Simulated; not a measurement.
# Knight shifts in HfRh3

Wanted: spin susceptibility and spin part of the Knight shift of HfRh3, from the response to a Zeeman field.

Calculated with an electronic-structure code; DFT, PBE, plane-wave PAW, default files (PAW set soft_2), collinear spin, scalar-relativistic.

## 1. The starting structure

It takes space group Pm-3m (No. 221, cubic). Conventional cell: a = 3.911 Å, b = 3.911 Å, c = 3.911 Å, α = 90.00°, β = 90.00°, γ = 90.00°. Hf has 12 Rh at 2.77 Å nearest. Nearest to Rh lie 8 Rh at 2.77 Å and 4 Hf at 2.77 Å. Farther neighbours are not listed.

The cell is an entry of the Crystallography Open Database; it need not be the form that is stable at ambient conditions.

## 2. The crystal in a Zeeman field

A field acting on the spins alone polarises the electrons at the Fermi level, and through exchange the cores. The spin density that this leaves at a nucleus gives the contact field (2μ₀/3) μB ρ_s, and its ratio to B is the isotropic contact shift K; the spin-dipolar anisotropy is not included. The field, 300 T, is far above laboratory fields so that the moment stands clear of numerical noise; it splits the spins by 35 meV, against a smearing of 100 meV. The net moment comes from states near the Fermi level, so the mesh must be dense.

File input.yaml:

```yaml
crystal:
  lattice:
    - [3.911, 0.0, 0.0]
    - [0.0, 3.911, 0.0]
    - [0.0, 0.0, 3.911]
  atoms:
    - { symbol: Hf, position: [0.0, 0.0, 0.0] }
    - { symbol: Rh, position: [0.5, 0.5, 0.0] }
    - { symbol: Rh, position: [0.5, 0.0, 0.5] }
    - { symbol: Rh, position: [0.0, 0.5, 0.5] }
kpoints:
  mp_grid: { grid: [11, 11, 11] }
scf:
  lower_state_search: "off"
  occupations: { method: fermi_dirac, width: 0.1 }
  convergence: { dr2_threshold: 1.0e-10 }
hamiltonian:
  xc: pbe
output:
  efg: { contact_densities: true, quadrupole_moments_barn: { Hf: 3.365 } }
  forces: false
  dos: { de: 0.02 }
  write_density: true
  write_potential: true
  elf: true
  volumetric_format: npy
magnetization:
  spin_polarized: true
  magnetic_field: 300
```

On the command line:

```
> dft run input.yaml --threads 4 --pin off --max-ram 8192MiB --backend cpu --events-out ev --progress --plain --runs-dir out
```

Numbers of over 12 decimals in the logs are rounded to 6 here.

Output:

```text
[a pick of lines, long numbers rounded; other set-up, energy and force rows are left out]
Functional definition: PBE
Basis set: ecut = 420 eV, 1189 PW (Γ)
Symmetry: 48 space group operations
k-points: 56 of 1331
SCF iter   1: F=—  HF=-34949.084304 eV  |F-HF|=—  |Δ(HF+E_count)|=         —  Δρ=1.70e-1 (↑1.69e-1 ↓1.70e-1)  dr2=1.34e2  dr2_m=5.60e-4  M=0.074 μB ∫|m|=0.074 μB  β_m=1.00  ethr=3.10e-3  ⟨swp⟩=5.8  Hψ=17354  notcnv=0
preconditioner: auto → Kerker (q_TF=auto, 2.846 Å⁻¹)  [metal: Δε(μ)=0.006 eV  Ē_g=11.322 eV  σ=0.100 eV  W_gap=0.01  n_scr=26 (ndim 8)  ℏωp=32.2 eV  f_vac=0.000  D(μ)=4.28/eV (n_scr^D=56)]
SCF iter   2: F=—  HF=-34934.471431 eV  |F-HF|=—  |Δ(HF+E_count)|=    1.46e1  Δρ=5.07e-2 (↑5.03e-2 ↓5.07e-2)  dr2=1.01e1  dr2_m=8.36e-5  M=0.073 μB ∫|m|=0.073 μB  β_m=0.30  ethr=3.10e-3  ⟨swp⟩=3.1  Hψ=12012  notcnv=0  defer=13
SCF iter   3: F=—  HF=-34930.402343 eV  |F-HF|=—  |Δ(HF+E_count)|=    4.07e0  Δρ=6.07e-2 (↑5.54e-2 ↓6.07e-2)  dr2=1.08e0  dr2_m=1.67e0  M=3.759 μB ∫|m|=3.759 μB  ethr=3.10e-3  ⟨swp⟩=2.0  Hψ=9718  notcnv=0  defer=78
SCF iter   4: F=—  HF=-34932.454192 eV  |F-HF|=—  |Δ(HF+E_count)|=         —  Δρ=4.04e-2 (↑4.04e-2 ↓3.77e-2)  dr2=7.63e-1  dr2_m=6.52e-1  M=1.179 μB ∫|m|=1.194 μB  β_m=0.30  ethr=1.41e-3  ⟨swp⟩=1.4  Hψ=5487  notcnv=0  defer=77
SCF iter   5: F=—  HF=-34932.608597 eV  |F-HF|=—  |Δ(HF+E_count)|=   1.54e-1  Δρ=3.24e-2 (↑2.99e-2 ↓3.24e-2)  dr2=3.23e-1  dr2_m=4.23e-1  M=0.969 μB ∫|m|=0.982 μB  β_m=0.30  ethr=9.91e-4  ⟨swp⟩=2.0  Hψ=5920  notcnv=0  defer=78
SCF iter   6: F=—  HF=-34932.784159 eV  |F-HF|=—  |Δ(HF+E_count)|=   1.76e-1  Δρ=2.66e-2 (↑2.00e-2 ↓2.66e-2)  dr2=6.90e-2  dr2_m=2.77e-1  M=0.808 μB ∫|m|=0.816 μB  β_m=0.30  ethr=4.20e-4  ⟨swp⟩=2.0  Hψ=11152  notcnv=0  defer=120
SCF iter   7: F=—  HF=-34932.856366 eV  |F-HF|=—  |Δ(HF+E_count)|=   7.22e-2  Δρ=1.86e-2 (↑1.86e-2 ↓1.83e-2)  dr2=1.11e-2  dr2_m=1.83e-1  M=0.662 μB ∫|m|=0.671 μB  β_m=0.30  ethr=8.96e-5  ⟨swp⟩=2.0  Hψ=10408  notcnv=0  defer=132
SCF iter   8: F=—  HF=-34932.891490 eV  |F-HF|=—  |Δ(HF+E_count)|=   3.51e-2  Δρ=1.51e-2 (↑1.51e-2 ↓1.47e-2)  dr2=6.20e-3  dr2_m=1.20e-1  M=0.552 μB ∫|m|=0.561 μB  β_m=0.30  ethr=1.44e-5  ⟨swp⟩=1.0  Hψ=5276  notcnv=0  defer=134
SCF iter   9: F=—  HF=-34932.911739 eV  |F-HF|=—  |Δ(HF+E_count)|=   2.02e-2  Δρ=1.20e-2 (↑1.20e-2 ↓1.19e-2)  dr2=2.04e-4  dr2_m=7.81e-2  M=0.466 μB ∫|m|=0.474 μB  β_m=0.30  ethr=8.05e-6  ⟨swp⟩=2.0  Hψ=9366  notcnv=0  defer=134
SCF iter  10: F=—  HF=-34932.926755 eV  |F-HF|=—  |Δ(HF+E_count)|=   1.50e-2  Δρ=9.73e-3 (↑9.73e-3 ↓9.67e-3)  dr2=1.34e-4  dr2_m=5.15e-2  M=0.394 μB ∫|m|=0.403 μB  β_m=0.51  ethr=2.65e-7  ⟨swp⟩=2.0  Hψ=9380  notcnv=0  defer=134
SCF iter  11: F=—  HF=-34932.953557 eV  |F-HF|=—  |Δ(HF+E_count)|=   2.68e-2  Δρ=2.48e-3 (↑2.22e-3 ↓2.48e-3)  dr2=7.37e-5  dr2_m=3.01e-3  M=0.160 μB ∫|m|=0.165 μB  β_m=0.72  ethr=1.74e-7  ⟨swp⟩=3.1  Hψ=11242  notcnv=0  defer=134
SCF iter  12: F=—  HF=-34932.955141 eV  |F-HF|=—  |Δ(HF+E_count)|=   1.58e-3  Δρ=3.16e-4 (↑3.16e-4 ↓2.48e-4)  dr2=8.65e-6  dr2_m=4.16e-5  M=0.092 μB ∫|m|=0.092 μB  β_m=0.86  ethr=9.57e-8  ⟨swp⟩=2.3  Hψ=9748  notcnv=0  defer=134
SCF iter  13: F=—  HF=-34932.955222 eV  |F-HF|=—  |Δ(HF+E_count)|=   8.14e-5  Δρ=1.27e-4 (↑6.64e-5 ↓1.27e-4)  dr2=6.70e-6  dr2_m=4.36e-6  M=0.092 μB ∫|m|=0.092 μB  β_m=0.87  ethr=1.12e-8  ⟨swp⟩=3.0  Hψ=10142  notcnv=0  defer=134
SCF iter  14: F=—  HF=-34932.955229 eV  |F-HF|=—  |Δ(HF+E_count)|=   6.60e-6  Δρ=3.96e-5 (↑3.96e-5 ↓3.73e-5)  dr2=2.53e-6  dr2_m=2.04e-7  M=0.092 μB ∫|m|=0.092 μB  β_m=0.77  ethr=8.70e-9  ⟨swp⟩=2.8  Hψ=9406  notcnv=0  defer=134
SCF iter  15: F=—  HF=-34932.955227 eV  |F-HF|=—  |Δ(HF+E_count)|=   1.29e-6  Δρ=2.34e-5 (↑2.34e-5 ↓1.02e-5)  dr2=4.28e-7  dr2_m=8.25e-8  M=0.092 μB ∫|m|=0.092 μB  β_m=0.74  ethr=3.28e-9  ⟨swp⟩=2.4  Hψ=9097  notcnv=0  defer=134
SCF iter  16: F=—  HF=-34932.955227 eV  |F-HF|=—  |Δ(HF+E_count)|=   3.27e-8  Δρ=5.99e-6 (↑5.99e-6 ↓5.54e-6)  dr2=4.37e-9  dr2_m=1.62e-8  M=0.093 μB ∫|m|=0.093 μB  β_m=0.87  ethr=5.56e-10  ⟨swp⟩=2.5  Hψ=9510  notcnv=0  defer=134
SCF iter  17: F=—  HF=-34932.955227 eV  |F-HF|=—  |Δ(HF+E_count)|=   5.17e-8  Δρ=3.28e-6 (↑3.28e-6 ↓1.51e-6)  dr2=2.55e-9  dr2_m=2.48e-9  M=0.093 μB ∫|m|=0.093 μB  β_m=0.93  ethr=5.68e-12  ⟨swp⟩=2.1  Hψ=9425  notcnv=0  defer=134
SCF iter  18: F=—  HF=-34932.955227 eV  |F-HF|=—  |Δ(HF+E_count)|=   2.90e-9  Δρ=7.96e-7 (↑7.96e-7 ↓3.60e-7)  dr2=7.44e-11  dr2_m=1.05e-10  M=0.093 μB ∫|m|=0.093 μB  β_m=0.97  ethr=1.00e-12  ⟨swp⟩=7.6  Hψ=21257  notcnv=0
SCF iter  19: F=-34932.955227 eV  HF=-34932.955227 eV  |F-HF|=0.00e0  |Δ(HF+E_count)|=  1.75e-10  Δρ=1.12e-7 (↑1.12e-7 ↓7.57e-8)  dr2=1.62e-12  dr2_m=3.32e-12  M=0.093 μB ∫|m|=0.093 μB  β_m=0.98  ethr=1.00e-12  ⟨swp⟩=2.6  Hψ=10546  notcnv=0
SCF iter  20: F=-34932.955227 eV  HF=-34932.955227 eV  |F-HF|=7.28e-12  |Δ(HF+E_count)|=  7.28e-12  Δρ=3.76e-8 (↑3.64e-8 ↓3.76e-8)  dr2=5.80e-13  dr2_m=7.69e-14  M=0.093 μB ∫|m|=0.093 μB  ethr=1.00e-12  ⟨swp⟩=1.0  Hψ=11064  notcnv=0
SCF converged after 20 iterations
Magnetization: 0.0926 μB (38.5463 up, 38.4537 down)
Absolute magnetization: 0.0926 μB (∫|ρ↑−ρ↓|, with the PAW one-centre terms)
Per-site moments (μB) at R_I (Å): [(0.00484874, 1.140767), (0.024640, 1.140767), (0.024640, 1.140767), (0.024640, 1.140767)]
Free energy (F): -34932.955227 eV
Fermi energy:    22.560482 eV
--- PAW observables at the nuclei: V_zz in 10²¹ V/m², potentials from the cell's mean, atoms counted from 1 ---
  atom   1  Hf V_zz =    +0.000000   η = 0.0000   by run symmetry: forbidden   C_q = +0.0000 MHz
            electrostatic potential = -14188.033140 V   contact ρ = 7528686.779846 e/Å³   contact ρ_s (e/Å³): all electrons +0.532039, valence +0.531276
  atom   2  Rh V_zz =    -3.374584   η = 0.0000   by run symmetry: allowed
            electrostatic potential = -7029.895688 V   contact ρ = 789893.719446 e/Å³   contact ρ_s (e/Å³): all electrons +0.001484, valence +0.043415
  atom   3  Rh V_zz =    -3.374584   η = 0.0000   by run symmetry: allowed
            electrostatic potential = -7029.895688 V   contact ρ = 789893.719446 e/Å³   contact ρ_s (e/Å³): all electrons +0.001484, valence +0.043415
  atom   4  Rh V_zz =    -3.374584   η = 0.0000   by run symmetry: allowed
            electrostatic potential = -7029.895688 V   contact ρ = 789893.719446 e/Å³   contact ρ_s (e/Å³): all electrons +0.001484, valence +0.043415
--- Band table (eV; the first three rows and the last of 112) ---
  k-point 0 ↑: bands = ["-55.6923", "-55.6127", "-55.6127", "-38.8785", "-23.7472", "-23.7472", "-23.7472", "-23.5309", "-23.5309", "-23.5309", "-23.3629", "-23.3629", "-23.3629", "-7.5737", "-7.5737", "-7.5737", "11.1872", "11.1872", "11.1872", "11.1920", "11.1920", "11.1920", "11.1963", "15.0135", "17.0746", "17.0746", "17.2174", "17.6149", "17.6149", "17.6149", "20.4750", "20.4750", "20.4750", "22.2886", "22.2886", "23.1879", "23.6734", "23.6734", "23.6734", "26.2763", "26.2763", "26.2763", "26.7792", "26.7792", "28.5959", "28.5959", "28.5959", "34.6241"]
  k-point 1 ↑: bands = ["-55.6909", "-55.6141", "-55.6127", "-38.8785", "-23.7427", "-23.7427", "-23.7399", "-23.5322", "-23.5322", "-23.5313", "-23.3706", "-23.3661", "-23.3661", "-7.5805", "-7.5750", "-7.5750", "11.1863", "11.1869", "11.1869", "11.1906", "11.1920", "11.1920", "11.1958", "15.1296", "17.1446", "17.1586", "17.2837", "17.6600", "17.6875", "17.6875", "20.4074", "20.5205", "20.5205", "22.2110", "22.3006", "23.1074", "23.3616", "23.3616", "23.6736", "25.5985", "26.2444", "26.2444", "26.6870", "27.0089", "28.5723", "28.7875", "28.7875", "34.2608"]
  k-point 2 ↑: bands = ["-55.6867", "-55.6182", "-55.6126", "-38.8786", "-23.7299", "-23.7299", "-23.7186", "-23.5363", "-23.5363", "-23.5325", "-23.3930", "-23.3747", "-23.3747", "-7.5987", "-7.5784", "-7.5784", "11.1840", "11.1861", "11.1861", "11.1871", "11.1919", "11.1919", "11.1944", "15.4677", "17.3288", "17.4009", "17.4819", "17.7923", "17.9030", "17.9030", "20.2148", "20.6466", "20.6466", "21.9909", "22.3271", "22.6606", "22.6606", "22.8734", "23.6743", "24.4525", "25.9577", "25.9577", "26.4438", "26.9711", "28.5126", "29.4200", "29.4200", "33.6460"]
  k-point 55 ↓: bands = ["-55.5871", "-55.5855", "-55.5855", "-38.8398", "-23.7745", "-23.6799", "-23.6797", "-23.6797", "-23.3527", "-23.3527", "-23.3515", "-23.3064", "-23.3064", "-7.5720", "-7.5697", "-7.5697", "11.2217", "11.2217", "11.2218", "11.2262", "11.2262", "11.2268", "11.2276", "17.2549", "17.4142", "17.4478", "17.4478", "19.8863", "19.8863", "19.9604", "20.4935", "20.5955", "20.5955", "20.9531", "20.9531", "22.9158", "22.9158", "23.1850", "23.3256", "23.8451", "24.3290", "24.3290", "26.1486", "26.1486", "26.5072", "27.9484", "27.9484", "32.0745"]
```

Elapsed: 9.7 s, on 4 threads of Arm Neoverse V2, shared host; peak memory 0.61 GiB; 36 s of CPU time.

The moment is 0.0926 μB a cell, a spin susceptibility of 43.1 × 10⁻⁶ emu per mole of atoms. With 7.769 T for 1 e/Å³:

```csv
site,nucleus,contact shift (ppm),from valence states,rest (mostly cores)
Hf,177Hf,13800,13800,20
Rh,103Rh,38,1120,-1090
```

The split depends on the files: semicore shells that they treat as valence count in the first part.

Spin density in the ac plane at fractional y = 0.000, with atoms of Hf and Rh within 0.2 Å of it.

Values in units of 1e-2 e/Å³, 14 rows by 14 columns, each cell a mean:
```
0.1 0.1 0.0 0.0 0.0 0.0 0.0 0.0 0.0 0.0 0.0 0.0 0.1 0.1
0.1 0.1 0.1 0.1 0.0 0.0 0.0 0.0 0.0 0.0 0.0 0.1 0.1 0.1
0.0 0.0 0.1 0.1 0.1 0.1 0.1 0.1 0.1 0.1 0.1 0.1 0.1 0.0
0.0 0.0 0.1 0.1 0.1 0.1 0.3 0.3 0.2 0.1 0.1 0.1 0.0 0.0
0.0 0.0 0.0 0.1 0.1 0.3 0.6 1.0 0.5 0.2 0.1 0.1 0.0 0.0
0.0 0.0 0.1 0.1 0.3 0.6 0.8 1.3 0.7 0.5 0.2 0.1 0.0 0.0
0.0 0.0 0.1 0.1 0.5 1.1 1.3 1.6 1.3 1.0 0.3 0.1 0.0 0.0
0.0 0.0 0.1 0.1 0.3 0.7 0.9 1.3 0.8 0.6 0.3 0.1 0.0 0.0
0.0 0.0 0.0 0.1 0.1 0.3 0.7 1.1 0.6 0.3 0.1 0.1 0.0 0.0
0.0 0.0 0.0 0.1 0.1 0.1 0.3 0.5 0.3 0.1 0.1 0.1 0.0 0.0
0.0 0.0 0.1 0.1 0.1 0.1 0.1 0.1 0.1 0.1 0.1 0.1 0.1 0.0
0.0 0.1 0.1 0.1 0.0 0.0 0.1 0.1 0.1 0.0 0.1 0.1 0.1 0.0
0.1 0.1 0.1 0.0 0.0 0.0 0.0 0.0 0.0 0.0 0.0 0.0 0.1 0.1
0.2 0.1 0.0 0.0 0.0 0.0 0.0 0.0 0.0 0.0 0.0 0.0 0.1 0.1
```
Columns run along a (3.9 Å), rows up along c (3.9 Å). Atoms in or near the plane, at fractional coordinates: Hf at (0.00, 0.00), Rh at (0.50, 0.50).

## 3. Is the response linear?

The shift is a ratio that holds only while the moment grows in step with the field, so the field is doubled.

input.yaml, as its differences from that of step 2:

```diff
@@ -21,9 +21,4 @@
   forces: false
-  dos: { de: 0.02 }
-  write_density: true
-  write_potential: true
-  elf: true
-  volumetric_format: npy
 magnetization:
   spin_polarized: true
-  magnetic_field: 300
+  magnetic_field: 600
```

Output:

```text
[a pick of lines, long numbers rounded; other set-up, energy and force rows are left out]
[...]
Basis set: ecut = 420 eV, 1189 PW (Γ)
[... 1 set-up line as in the run before ...]
k-points: 56 of 1331
[...]
SCF converged after 19 iterations
Magnetization: 0.1842 μB (38.5921 up, 38.4079 down)
Absolute magnetization: 0.1842 μB (∫|ρ↑−ρ↓|, with the PAW one-centre terms)
Per-site moments (μB) at R_I (Å): [(0.00957093, 1.140767), (0.049117, 1.140767), (0.049117, 1.140767), (0.049117, 1.140767)]
Free energy (F): -34932.957633 eV
Fermi energy:    22.562488 eV
[...]
atom   1  Hf V_zz =    +0.000000   η = 0.0000   by run symmetry: forbidden   C_q = +0.0000 MHz
[...]
atom   2  Rh V_zz =    -3.379036   η = 0.0000   by run symmetry: allowed
[...]
atom   3  Rh V_zz =    -3.379036   η = 0.0000   by run symmetry: allowed
[...]
atom   4  Rh V_zz =    -3.379036   η = 0.0000   by run symmetry: allowed
[...]
```

The job ended after 8.8 s (4 threads; peak memory 0.57 GiB; 32 s of CPU time).

The moment goes from 0.0926 to 0.184 μB, a factor of 1.99, and the shift of Hf from 13800 to 13600 ppm. The response is linear on all sites, to 3 % of the larger of shift and valence part or 3 ppm; the largest move is -151 ppm, on Hf.

## 4. How settled the numbers are

Each row names what differs in the settings from the first run, the PAW files staying the same unless named (PBE, default files (PAW set soft_2), mesh 11×11×11, fermi dirac smearing of 0.1 eV, cutoff 420 eV, 300 T). Shifts in ppm; times on 4 threads of Arm Neoverse V2, shared host.

```
                      run   time  χ_s (10⁻⁶ emu/mol)     Hf    Rh
                first run  9.7 s                43.1  13800    38
JTH files, cutoff 2100 eV   71 s                42.8  14400    83
      fermi dirac 0.05 eV  8.7 s                48.2  19200   408
    r2SCAN, cutoff 500 eV   22 s                43.3  15700  -296
```

## 5. Outcome

```
177Hf contact shift : 13800 ppm
103Rh contact shift : 38 ppm
spin susceptibility : 43.1 × 10⁻⁶ emu per mole of atoms
```

What this shows: The spin part of the Knight shift is 13800 ppm on Hf and 38 ppm on Rh in the first run. For its size, with shifts under 60 ppm counted as 60, Rh moves most with the settings. No row of the table has a finer mesh on this cell, so the value may still hold a sampling error. Narrowing the smearing to 0.05 eV on the same mesh changes the shift of Rh by +370 ppm; a narrower smearing also needs a finer mesh, so this mixes a real change with noise. Another functional changes the shift of Rh by -334 ppm (r2SCAN, with its higher cutoff). Other files change the shift of Rh by +45 ppm (JTH files, with their own cutoff). Over the rows of this table on the first cell the shift spans 13800 to 19200 ppm on Hf and -296 to 408 ppm on Rh. On Rh the runs differ even in sign. On Rh the cores give a negative part that nearly cancels the valence part, as is usual where d states carry the induced moment. 1 further run of this session (failed, refused or on trial settings) is not shown. The orbital shift is left out; on d- and f-block metals such as Hf and Rh it can be large. Spin-orbit coupling is missing.

[Logs are printed without paths, hosts, clocks, repeated set-up lines and the standing remarks that a program may print on its own settings, such as how far it seeks lower states.]

[Hosts, paths, dates, database ids (printed as entryN), source tags and the programs' standing remarks are cut or masked in the printed files.]
